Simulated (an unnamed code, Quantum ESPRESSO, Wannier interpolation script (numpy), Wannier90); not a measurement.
## Spin Hall response of TiPd

Wanted: a Wannier model of TiPd with spin–orbit coupling and its spin Hall conductivity.

Method: PBE, plane waves, spinors with spin–orbit coupling; Wannier interpolation on the unnamed code's states.

### 1. The structure

Symmetry: Pm-3m, No. 221, cubic system. The conventional cell has a = 3.180 Å, b = 3.180 Å, c = 3.180 Å, α = 90.00°, β = 90.00°, γ = 90.00°. Nearest to Ti lie 8 Pd at 2.75 Å. Nearest to Pd lie 8 Ti at 2.75 Å. Farther neighbours are not listed.

The cell is taken from the Crystallography Open Database. 

### 2. Self-consistent run

Without spin–orbit coupling the spin Hall conductivity of a non-magnetic crystal vanishes, so the run uses two-component states. It also sets the energy scale for the windows of the Wannier step. A path through the zone is solved too, as a test for the model.

input.yaml reads:

```yaml
crystal:
  lattice:
    - [3.18, 0.0, 0.0]
    - [0.0, 3.18, 0.0]
    - [0.0, 0.0, 3.18]
  atoms:
    - { symbol: Ti, position: [0.5, 0.5, 0.5] }
    - { symbol: Pd, position: [0.0, 0.0, 0.0] }
kpoints:
  mp_grid: { grid: [7, 7, 7] }
  band_path:
    path:
      - [0.0, 0.0, 0.0]
      - [0.0, 0.5, 0.0]
      - [0.5, 0.5, 0.0]
      - [0.0, 0.0, 0.0]
      - [0.5, 0.5, 0.5]
      - [0.0, 0.5, 0.0]
    npoints: 15
scf:
  occupations: { method: fermi_dirac, width: 0.05 }
  n_extra_bands: 24
  max_iter: 120
hamiltonian:
  xc: pbe
  pseudopotentials: { kind: nc_fr }
magnetization:
  noncollinear: true
  spin_orbit: true
basis:
  ecutwfc: 910.0
output:
  write_bands: true
  eigenvalues: true
checkpoint:
  write: ck
```

The run is started by

```bash
dft run input.yaml --threads 2 --pin off --max-ram 6144MiB --backend cpu --events-out ev --progress --plain --runs-dir out
```

Numbers of over 12 decimals in the logs are rounded to 6 here.

Output:

```text
Warning: basis.ecutwfc = 910 eV is below the records' recommended 1142.878222 eV, and the density's cutoff is lower with it unless basis.ecutrho_ratio is high enough to keep the records' density cutoff: compare with a run at a higher cutoff
scf.n_extra_bands = 24 over 30 filled bands (N_el = 30.0): the run solves 54 bands
Engine: dft, aarch64-unknown-linux-gnu
Pseudopotentials: kind: nc_fr
Pseudopotential: Ti, nc_fr, valence charge 12, recommended cutoff 1142.878222 eV (normal), Ti.nc_fr.paw (PseudoDojo's, or run here from an input of PseudoDojo's: the run reads no file of this project's for it)
Pseudopotential: Pd, nc_fr, valence charge 18, recommended cutoff 1115.666836 eV (normal), Pd.nc_fr.paw (PseudoDojo's, or run here from an input of PseudoDojo's: the run reads no file of this project's for it)
Functional definition: PBE
  parameter kappa = 0.804
  parameter beta = 0.066725
  exchange = pbe_x(kappa = kappa, mu = beta*pi^2/3)
  correlation = pbe_c(beta = beta)
non-collinear run that drives no moment, with spin-orbit: no starting moment large enough to seed its density (crystal.atoms[].spin), no starting occupations that ask for one, no magnetisation constraint and no magnetic field, so the semilocal B_xc is pinned to zero
Crystal: 2 atoms, lattice volume = 32.157 Å³
Basis set: ecut = 910 eV, 2007 PW (Γ)
Bands: 54, of which v1, the nominal top of the filled ones, is band 30 counted from 1 (29 counted from 0)
Symmetry: 48 space group operations + 48 with time reversal
Magnetic group: BNS 221.93 (UNI 1595), of the structure as read, at distance tolerance 3.2e-5 Å
k-points: 20 of 343
Projection manifold: j_resolved (fully-relativistic pseudo-atomic orbitals)
Non-local potential: Ti, projectors of the file, l = 0: 2, l = 1: 4, l = 2: 4
Non-local potential: Pd, projectors of the file, l = 0: 2, l = 1: 4, l = 2: 4
Initial density: superposition of atomic densities (chi_scale 0.1, normalization cell, long waves kept (reshape's long-wave potential 0.00 eV rms))
Initial wavefunctions: pseudopotential atomic-orbital guess
Functional: x = pbe(κ = 0.804, μ = 0.219515), c = pbe(β = 0.066725)
SCF iter   1: F=—  HF=-5317.030951 eV  |F-HF|=—  |Δ(HF+E_count)|=         —  Δρ=6.45e-1  dr2=2.20e2  dr2_m=0.00e0 (ungated)  ethr=3.10e-3  |M|=0.00e0 ∫|m|=0.00e0 μB  |m|>n=0.0e0 m-floor=0.0e0 τ_xc=0.0e0  β_m=0.30  ⟨swp⟩=9.9  Hψ=3611  notcnv=0  defer=74
preconditioner: auto → none  [metal: Δε(μ)=0.007 eV  Ē_g=11.193 eV  σ=0.050 eV  W_gap=0.04  n_scr=6 (ndim 8)  ℏωp=24.5 eV  f_vac=0.000  D(μ)=6.50/eV (n_scr^D=122)  sad-step TF]
SCF iter   2: F=—  HF=-5305.481281 eV  |F-HF|=—  |Δ(HF+E_count)|=    1.15e1  Δρ=2.00e-1  dr2=1.40e1  dr2_m=0.00e0 (ungated)  ethr=3.10e-3  |M|=0.00e0 ∫|m|=0.00e0 μB  |m|>n=0.0e0 m-floor=0.0e0 τ_xc=0.0e0  β_m=0.27  ⟨swp⟩=5.0  Hψ=1412  notcnv=0  defer=246
SCF iter   3: F=—  HF=-5303.240091 eV  |F-HF|=—  |Δ(HF+E_count)|=    2.24e0  Δρ=1.11e-1  dr2=4.36e0  dr2_m=0.00e0 (ungated)  ethr=3.10e-3  |M|=0.00e0 ∫|m|=0.00e0 μB  |m|>n=0.0e0 m-floor=0.0e0 τ_xc=0.0e0  β_m=0.50  ⟨swp⟩=3.0  Hψ=1007  notcnv=0  defer=294
SCF iter   4: F=—  HF=-5302.621011 eV  |F-HF|=—  |Δ(HF+E_count)|=   6.19e-1  Δρ=6.12e-2  dr2=1.83e0  dr2_m=0.00e0 (ungated)  ethr=3.10e-3  |M|=0.00e0 ∫|m|=0.00e0 μB  |m|>n=0.0e0 m-floor=0.0e0 τ_xc=0.0e0  β_m=0.40  ⟨swp⟩=3.5  Hψ=1062  notcnv=0  defer=294
SCF iter   5: F=—  HF=-5302.435186 eV  |F-HF|=—  |Δ(HF+E_count)|=   1.86e-1  Δρ=2.03e-2  dr2=2.09e-1  dr2_m=0.00e0 (ungated)  ethr=3.10e-3  |M|=0.00e0 ∫|m|=0.00e0 μB  |m|>n=0.0e0 m-floor=0.0e0 τ_xc=0.0e0  β_m=0.64  ⟨swp⟩=2.4  Hψ=746  notcnv=0  defer=276
SCF iter   6: F=—  HF=-5302.411107 eV  |F-HF|=—  |Δ(HF+E_count)|=   2.41e-2  Δρ=8.96e-3  dr2=4.18e-2  dr2_m=0.00e0 (ungated)  ethr=6.95e-4  |M|=0.00e0 ∫|m|=0.00e0 μB  |m|>n=0.0e0 m-floor=0.0e0 τ_xc=0.0e0  β_m=0.66  ⟨swp⟩=1.9  Hψ=571  notcnv=0  defer=276
SCF iter   7: F=—  HF=-5302.406547 eV  |F-HF|=—  |Δ(HF+E_count)|=   4.56e-3  Δρ=2.98e-3  dr2=4.76e-3  dr2_m=0.00e0 (ungated)  ethr=1.39e-4  |M|=0.00e0 ∫|m|=0.00e0 μB  |m|>n=0.0e0 m-floor=0.0e0 τ_xc=0.0e0  β_m=0.83  ⟨swp⟩=1.8  Hψ=506  notcnv=0  defer=276
SCF iter   8: F=—  HF=-5302.406251 eV  |F-HF|=—  |Δ(HF+E_count)|=   2.97e-4  Δρ=1.38e-3  dr2=1.03e-3  dr2_m=0.00e0 (ungated)  ethr=1.59e-5  |M|=0.00e0 ∫|m|=0.00e0 μB  |m|>n=0.0e0 m-floor=0.0e0 τ_xc=0.0e0  β_m=0.92  ⟨swp⟩=1.9  Hψ=522  notcnv=0  defer=270
SCF iter   9: F=—  HF=-5302.406140 eV  |F-HF|=—  |Δ(HF+E_count)|=   1.10e-4  Δρ=3.13e-4  dr2=4.94e-5  dr2_m=0.00e0 (ungated)  ethr=3.42e-6  |M|=0.00e0 ∫|m|=0.00e0 μB  |m|>n=0.0e0 m-floor=0.0e0 τ_xc=0.0e0  β_m=0.96  ⟨swp⟩=1.9  Hψ=556  notcnv=0  defer=270
SCF iter  10: F=—  HF=-5302.406359 eV  |F-HF|=—  |Δ(HF+E_count)|=   2.18e-4  Δρ=9.97e-5  dr2=5.22e-6  dr2_m=0.00e0 (ungated)  ethr=1.65e-7  |M|=0.00e0 ∫|m|=0.00e0 μB  |m|>n=0.0e0 m-floor=0.0e0 τ_xc=0.0e0  β_m=0.67  ⟨swp⟩=1.9  Hψ=585  notcnv=0  defer=270
SCF iter  11: F=-5302.406358 eV  HF=-5302.406358 eV  |F-HF|=4.93e-10  |Δ(HF+E_count)|=   6.67e-7  Δρ=3.26e-6  dr2=1.41e-9  dr2_m=0.00e0 (ungated)  ethr=3.33e-10  |M|=0.00e0 ∫|m|=0.00e0 μB  |m|>n=0.0e0 m-floor=0.0e0 τ_xc=0.0e0  ⟨swp⟩=13.8  Hψ=3766  notcnv=0
SCF 1 converged in 11 iterations: F = -5302.406358 eV  dr2 = 1.41e-9
NSCF: frozen V_eff on 76 k-points
SCF converged after 11 iterations
Magnetization: |M| = 0.0000 μB,  M = (+0.0000, +0.0000, +0.0000) μB
Absolute magnetization: 0.0000 μB (∫|m|)
  site 0: m = (+0.0000, +0.0000, +0.0000) μB, |m| = 0.0000 μB  (R = 1.14 Å)
  site 1: m = (+0.0000, +0.0000, +0.0000) μB, |m| = 0.0000 μB  (R = 1.14 Å)
Free energy (F): -5302.406358 eV
Harris-Foulkes:  -5302.406358 eV  (|F-HF|=4.93e-10)
Internal energy: -5302.384297 eV  (E = F + TS)
E sigma→0 (E₀):  -5302.395327 eV
Entropy (-TS):   -0.022061 eV (-11.031 meV/atom)
Fermi energy:    16.962007 eV
--- Per-component energies (eV) ---
  E_band       = -329.741788
  E_kinetic    = 1870.858094
  E_local      = -3732.195870  (includes V_loc(G=0)·N_el)
  E_nonlocal   = 53.139486
  E_hartree    = 1109.605861
  E_xc         = -813.036383
  E_vxc        = -740.754149  (∫ρ·V_xc dr)
  E_ewald      = -3790.755485
  E_smearing   = -0.022061  (= −TS)
  E_closure    = 0.000000  (closes the sum)
  Σ components = -5302.406358   (vs F -5302.406358, Δ=0.00e0)
--- Band table (eV; the first three rows and the last of 20) ---
  k-point 0: bands = [... 26 lower, 14.1478, 14.1478, 17.4227, 17.4227, 17.4227, 17.4227, 19.0556, 19.0556, ... 20 higher]
  k-point 1: bands = [... 26 lower, 14.1456, 14.1456, 17.2106, 17.2106, 17.4888, 17.4888, 18.6170, 18.6170, ... 20 higher]
  k-point 2: bands = [... 26 lower, 14.2448, 14.2448, 16.6927, 16.6927, 17.4535, 17.4535, 17.8625, 17.8625, ... 20 higher]
  k-point 19: bands = [... 26 lower, 15.1084, 15.1084, 15.8684, 15.8684, 15.9417, 15.9417, 19.1230, 19.1230, ... 20 higher]
```

It took 33 s on 2 threads of Arm Neoverse V1, shared host; peak memory 0.59 GiB; 64 s of CPU time.

Reading the cycles: dr2 is the Hartree energy of the density residual (eV), the measure of convergence; HF is the Harris–Foulkes estimate of the energy, which meets the free energy F at convergence.

This step gave:

- Fermi energy: 16.96 eV

The run, held to time reversal, converged; its Fermi energy lies at 16.96 eV on this program's zero.

The cutoff lies under the one recommended for these potentials, to save time; total energies need not be converged at it.

### 3. Overlaps and projections

The dense sums are done on a tight-binding model made from this coarse mesh. The frozen window covers the Fermi energy, where the model has to be best; the outer window reaches high to give the trial orbitals states to project on.

Trial orbitals: Ti 4s, Ti 4p, Ti 3d, Pd 5s, Pd 5p and Pd 4d (36 spinor functions). The windows are counted from the Fermi energy of the run before: outer to 39.0 eV above it, frozen to 3.0 eV.

input.yaml, the sections that differ from step 2:

```yaml
kpoints:
  mp_grid: { grid: [7, 7, 7] }
checkpoint:
  read: ck
  post_process_only: true
output:
  wannier:
    kmesh: [4, 4, 4]
    projections:
      - { species: Ti, l: s, shell: 4 }
      - { species: Ti, l: p, shell: 4 }
      - { species: Ti, l: d, shell: 3 }
      - { species: Pd, l: s, shell: 5 }
      - { species: Pd, l: p, shell: 5 }
      - { species: Pd, l: d, shell: 4 }
    seedname: w
    disentanglement: { window: [9.53, 56.02], frozen_window: [9.53, 19.96] }
# crystal, scf, hamiltonian, magnetization, basis: as in step 2
```

Output:

```text
[...]
Ti: the file doesn't list 4p, so it is added from the neutral free atom
Pd: the file doesn't list 5s, so it is added from the neutral free atom
Pd: the file doesn't list 5p, so it is added from the neutral free atom
[...]
Crystal: 2 atoms, lattice volume = 32.157 Å³
Basis set: ecut = 910 eV, 2007 PW (Γ)
Bands: 54, of which v1, the nominal top of the filled ones, is band 30 counted from 1 (29 counted from 0)
Symmetry: 48 space group operations + 48 with time reversal
[...]
k-points: 20 of 343
Projection manifold: j_resolved (fully-relativistic pseudo-atomic orbitals)
[...]
Stability of the state it starts from, as read at its close in the noncollinear treatment: not read negative (Ritz values of 1 − χ₀K, real part plus size of imaginary part, from 0.76 to 1.1, by its mixing steps under the symmetry group of the SCF that read it)
[...]
NSCF: frozen V_eff on 20 k-points
SCF 1: post-processed at a frozen density
[...]
WARN: eigensolver did not converge (k=4): 2 band(s) unlocked after 20 sweeps at ethr=2.39e-12 eV (storage-precision floor; scheduled 1.00e-12 eV) (lowest unlocked band 52, counted from 0; max residual 3.13e-3 eV among the unlocked bands, 3.13e-3 eV over every band; other slots of this pass that fall short are told together in one closing line; warning suppressed until the next SCF loop or pass starts)
WARN: eigensolver did not converge in 7 slots of this pass, the one above among them; of largest residual over every band (k=4): 2 band(s) unlocked (lowest unlocked band 52, counted from 0; max residual 3.13e-3 eV among the unlocked bands, 3.13e-3 eV over every band); of lowest unlocked band (k=7): band 50
the Wannier pass solved 12 of the 64 points of its mesh, and has the states at the others by symmetry: states obtained by the crystal's operations at points that were solved too leave a residual of 6.81e-13 eV (read by the count's bands and the next), within 5.56e-6 eV
[...]
post-processed at a frozen density (a non-self-consistent diagonalisation pass)
Frozen density: held to its close (this run's Kohn–Sham map moves it by 0.996 times the closing residual that it is held to, a close tighter than 2.5e-8 e/Å³ being held as that figure; up to 4 times is held)
Magnetization: |M| = 0.0000 μB,  M = (+0.0000, +0.0000, +0.0000) μB
Absolute magnetization: 0.0000 μB (∫|m|)
  site 0: m = (+0.0000, +0.0000, +0.0000) μB, |m| = 0.0000 μB  (R = 1.14 Å)
  site 1: m = (+0.0000, +0.0000, +0.0000) μB, |m| = 0.0000 μB  (R = 1.14 Å)
Free energy (F): -5302.406358 eV
[...]
Internal energy: -5302.384297 eV  (E = F + TS)
E sigma→0 (E₀):  -5302.395327 eV
Entropy (-TS):   -0.022061 eV (-11.031 meV/atom)
Fermi energy:    16.962007 eV
[...]
--- Band table (eV; the first three rows and the last of 20) ---
  k-point 0: bands = [... 26 lower, 14.1478, 14.1478, 17.4227, 17.4227, 17.4227, 17.4227, 19.0556, 19.0556, ... 20 higher]
  k-point 1: bands = [... 26 lower, 14.1456, 14.1456, 17.2106, 17.2106, 17.4888, 17.4888, 18.6170, 18.6170, ... 20 higher]
  k-point 2: bands = [... 26 lower, 14.2448, 14.2448, 16.6927, 16.6927, 17.4535, 17.4535, 17.8625, 17.8625, ... 20 higher]
  k-point 19: bands = [... 26 lower, 15.1084, 15.1084, 15.8684, 15.8684, 15.9417, 15.9417, 19.1230, 19.1230, ... 20 higher]
```

The job ended after 75 s (2 threads; peak memory 0.9 GiB).

The run warns that some states missed the solver's threshold; the test on the path below shows whether that reached the model.

The run wrote the overlaps, projections and energies for the next step.

### 4. Interpolation on dense meshes

The spin Berry curvature peaks sharply where spin–orbit coupling splits states near the Fermi energy, so the sum is repeated on finer meshes, and a temperature smooths the occupation step.

A script picks the subspace from the projections, lowers the spread by a short descent, and takes spin and orbital operators from the orthonormalised projections. Pairs of states closer than 0.02 eV are damped in the spin and orbital sums (the key broadening serves the optics alone). Meshes are rounded to multiples of the Wannier mesh, and the results are averaged over the point group, which imposes its zeros and equalities. The tops of the windows are set anew from the energies on the Wannier mesh. 

berry.in reads:

```
seed = w
model = projections
fermi_energy = 16.96201
temperature = 300
threads = 2
electrons = 14
meshes = 24 24 24  52 52 52  80 80 80
reduce_mesh = true
outer_window = 9.53 55.25
frozen_window = 9.53 19.96
subspace_iterations = 15
spread_steps = 150
start = atomic
broadening = 0.2
bands_file = bands.tsv
path = 0 0 0  0 0.5 0  0.5 0.5 0  0 0 0  0.5 0.5 0.5  0 0.5 0
check_window = 1.5
```

The run is started by

```bash
python berry.py berry.in
```

Output:

```text
Wannier interpolation of Berry-phase quantities

 bands 88, functions 36, k-points 64 (4 4 4), neighbours 6
 states in the outer window: 60 to 70; frozen: 20 to 24
 subspace: Omega_I = 27.5737 A^2 after 15 iterations; least singular value of the projections 4.09e-02; spread descent 45 steps; share on the trial orbitals 0.9880
 total spread 44.3960 A^2
   n      centre (A)                     spread (A^2)
   1    1.5899    1.5899    1.5900     1.6004
   2    1.5897    1.5900    1.5900     1.6004
   3    1.5900    1.5900    1.5900     1.9902
   4    1.5900    1.5900    1.5900     1.9902
   5    1.5901    1.5900    1.5900     1.9903
   6    1.5904    1.5900    1.5900     1.9903
[...]
sums are averaged over 96 operations of the point group (48 with time reversal)
 Fermi level of the model for 14 electrons at 300 K: 16.9993 eV (+37 meV from the typed one)

 bands on the path within 1.5 eV of the Fermi level: miss against the run's own, r.m.s. 15.5 meV, largest 59 meV (1038 levels)
 model ready after 12 s

 anomalous Hall conductivity at the Fermi level (S/cm)
   mesh            T = 0: yz          zx          xy    |  T: yz          zx          xy       seconds   points summed
   24   24   24          0.0         0.0         0.0  |         0.0         0.0         0.0      20.2     13824
   52   52   52          0.0         0.0         0.0  |         0.0         0.0         0.0       7.8      5376
   80   80   80          0.0         0.0         0.0  |         0.0         0.0         0.0      26.5     18304
 mesh 24 24 24: spin Hall z:xy x:yz y:zx     -63.2     -63.2     -63.2; orbital    4388.3    4388.3    4388.3; Nernst   0.000   0.000   0.000
 mesh 52 52 52: spin Hall z:xy x:yz y:zx     -77.4     -77.4     -77.4; orbital    4392.2    4392.2    4392.2; Nernst   0.000   0.000   0.000
 mesh 80 80 80: spin Hall z:xy x:yz y:zx     -76.7     -76.7     -76.7; orbital    4396.6    4396.6    4396.6; Nernst   0.000   0.000   0.000
 largest part removed by the averaging on the shifted mesh 24 24 24 (noise of model and mesh): ahc 0, shc 30, ohc 230

 at the Fermi level, T = 300 K: states below 14.000, density of states 3.368 /eV a cell
[...]
plasma energies xx yy zz (eV):    5.860    5.860    5.860
[...]
spin Hall conductivity ((hbar/e) S/cm); rows current, columns field
   x         0.0        0.0        0.0
             0.0        0.0      -76.7
             0.0       76.7        0.0
   y         0.0        0.0       76.7
             0.0        0.0        0.0
           -76.7        0.0        0.0
   z         0.0      -76.7        0.0
            76.7        0.0        0.0
             0.0        0.0        0.0
 orbital (atom-centred) Hall conductivity ((hbar/e) S/cm); rows current, columns field
   x         0.0        0.0        0.0
             0.0        0.0     4396.6
             0.0    -4396.6        0.0
   y         0.0        0.0    -4396.6
             0.0        0.0        0.0
          4396.6        0.0        0.0
   z         0.0     4396.6        0.0
         -4396.6        0.0        0.0
             0.0        0.0        0.0
[...]
done after 66 s
```

It took 67 s on 2 threads; peak memory 0.34 GiB.

Counting electrons on the dense mesh moves the Fermi energy by +37 meV from the typed one; the mesh and smearing of the self-consistent run and the miss of the model all enter. All sums of the script use the moved value.

The model follows the run's bands within 1.5 eV of the Fermi energy to 15 meV r.m.s. and 59 meV at worst, inside the 50 and 400 meV that were set as limits.

Wannier model against the run's bands. Electronic bands along the path, in eV, zero at the Fermi level of the self-consistent run; # counts the bands kept:

```tsv
point	#13	#14	#15	#16	#17	#18	#19	#20
Γ	0.46	0.46	0.46	0.46	2.09	2.09	2.09	2.09
0.47 of the way	-0.06	-0.06	0.56	0.56	1.17	1.17	1.22	1.22
X	-0.83	-0.83	-0.53	-0.53	0.35	0.35	0.41	0.41
0.47 of the way	-0.89	-0.89	0.05	0.05	0.92	0.92	1.29	1.29
M	0.39	0.39	0.57	0.57	0.88	0.88	2.14	2.14
0.53 of the way	0.17	0.17	0.48	0.48	0.53	0.53	0.98	0.98
Γ	0.46	0.46	0.46	0.46	2.09	2.09	2.09	2.09
0.53 of the way	0.34	0.34	0.37	0.37	1.20	1.20	1.21	1.21
R	-1.60	-1.60	-1.60	-1.60	2.32	2.32	2.32	2.32
0.47 of the way	-1.07	-1.07	0.03	0.03	0.99	0.99	1.91	1.91
X	-0.83	-0.83	-0.53	-0.53	0.35	0.35	0.41	0.41
```

The same for DFT:

```tsv
point	#13	#14	#15	#16	#17	#18	#19	#20
Γ	0.46	0.46	0.46	0.46	2.09	2.09	2.09	2.09
X	-0.83	-0.83	-0.53	-0.53	0.35	0.35	0.41	0.41
M	0.39	0.39	0.57	0.57	0.88	0.88	2.14	2.14
Γ	0.46	0.46	0.46	0.46	2.09	2.09	2.09	2.09
R	-1.60	-1.60	-1.60	-1.60	2.32	2.32	2.32	2.32
X	-0.83	-0.83	-0.53	-0.53	0.35	0.35	0.41	0.41
```

On the meshes from coarse to fine the spin Hall component z:xy at 300 K reads -63, -77 and -77 (hbar/e) S/cm. The last step changes it by under 1 %.

T = 300 K, mesh [80, 80, 80]. Table of spin Hall conductivity, z:xy = x:yz = y:zx by shift of the Fermi energy, zero at the neutral filling:

```tsv
shift of the Fermi energy (eV)	spin Hall conductivity, z:xy = x:yz = y:zx ((hbar/e) S/cm)
-1.50	57.5
-1.40	92.3
-1.35	106
-1.25	84.4
-1.20	102
-1.10	400
-1.00	864
-0.95	598
-0.85	252
-0.75	189
-0.70	199
-0.60	205
-0.55	191
-0.45	168
-0.35	146
-0.30	134
-0.20	100
-0.10	31.1
-0.05	-21.3
0.00	-76.7
0.05	-119
0.10	-142
0.20	-127
0.30	-15.9
0.35	101
0.45	209
0.55	174
0.60	141
0.70	44.5
0.75	-42.7
0.85	-92.9
0.95	-44.3
1.00	-35.7
1.10	-23.1
1.20	-18.4
1.25	-21.7
1.35	-32.9
1.40	-29.4
1.50	-15
```

Lorentzian half width 0.2 eV; sound only where both levels lie in the frozen window. The interband conductivity, Re xx = Re yy = Re zz by photon energy:

photon energy (eV), interband conductivity, Re xx = Re yy = Re zz (S/cm) and a bar from the least value:
```
   0.0000       2557 ##
   0.2500       2962 ###
   0.5000       3240 ####
   0.7500       3160 ####
   1.0000       2956 ###
   1.2500       2392 #
   1.5000       1966 
   1.7500       2069 
   2.0000       2600 ##
   2.2500       3193 ####
   2.5000       3297 #####
   2.7500       3421 #####
   3.0000       4308 ########
   3.2500       6201 ###############
   3.5000       8677 ########################
   3.7500      10518 ##############################
   4.0000      10127 #############################
   4.2500       8864 ########################
   4.5000       7501 ###################
   4.7500       6791 #################
   5.0000       6506 ################
   5.2500       5848 ##############
   5.5000       4961 ###########
   5.7500       4204 ########
   6.0000       3596 ######
```

[end of part 1 of 2]

[Logs and program files are shortened in this print: banners, set-up blocks, solver, clock and traceback lines can be left out without a mark of their own.]

[Logs are printed without paths, hosts, clocks, repeated set-up lines and the standing remarks that a program may print on its own settings, such as how far it seeks lower states.]

[Hosts, paths, dates, database ids (printed as entryN), source tags and the programs' standing remarks are cut or masked in the printed files.]

[Where a cell is said to come from a database of computed structures, the database is the Materials Project.]

[Lattice constants of own cells that a recipe calls measured were typed without a cited source.]

[This study's Quantum ESPRESSO runs used version 7.5.]
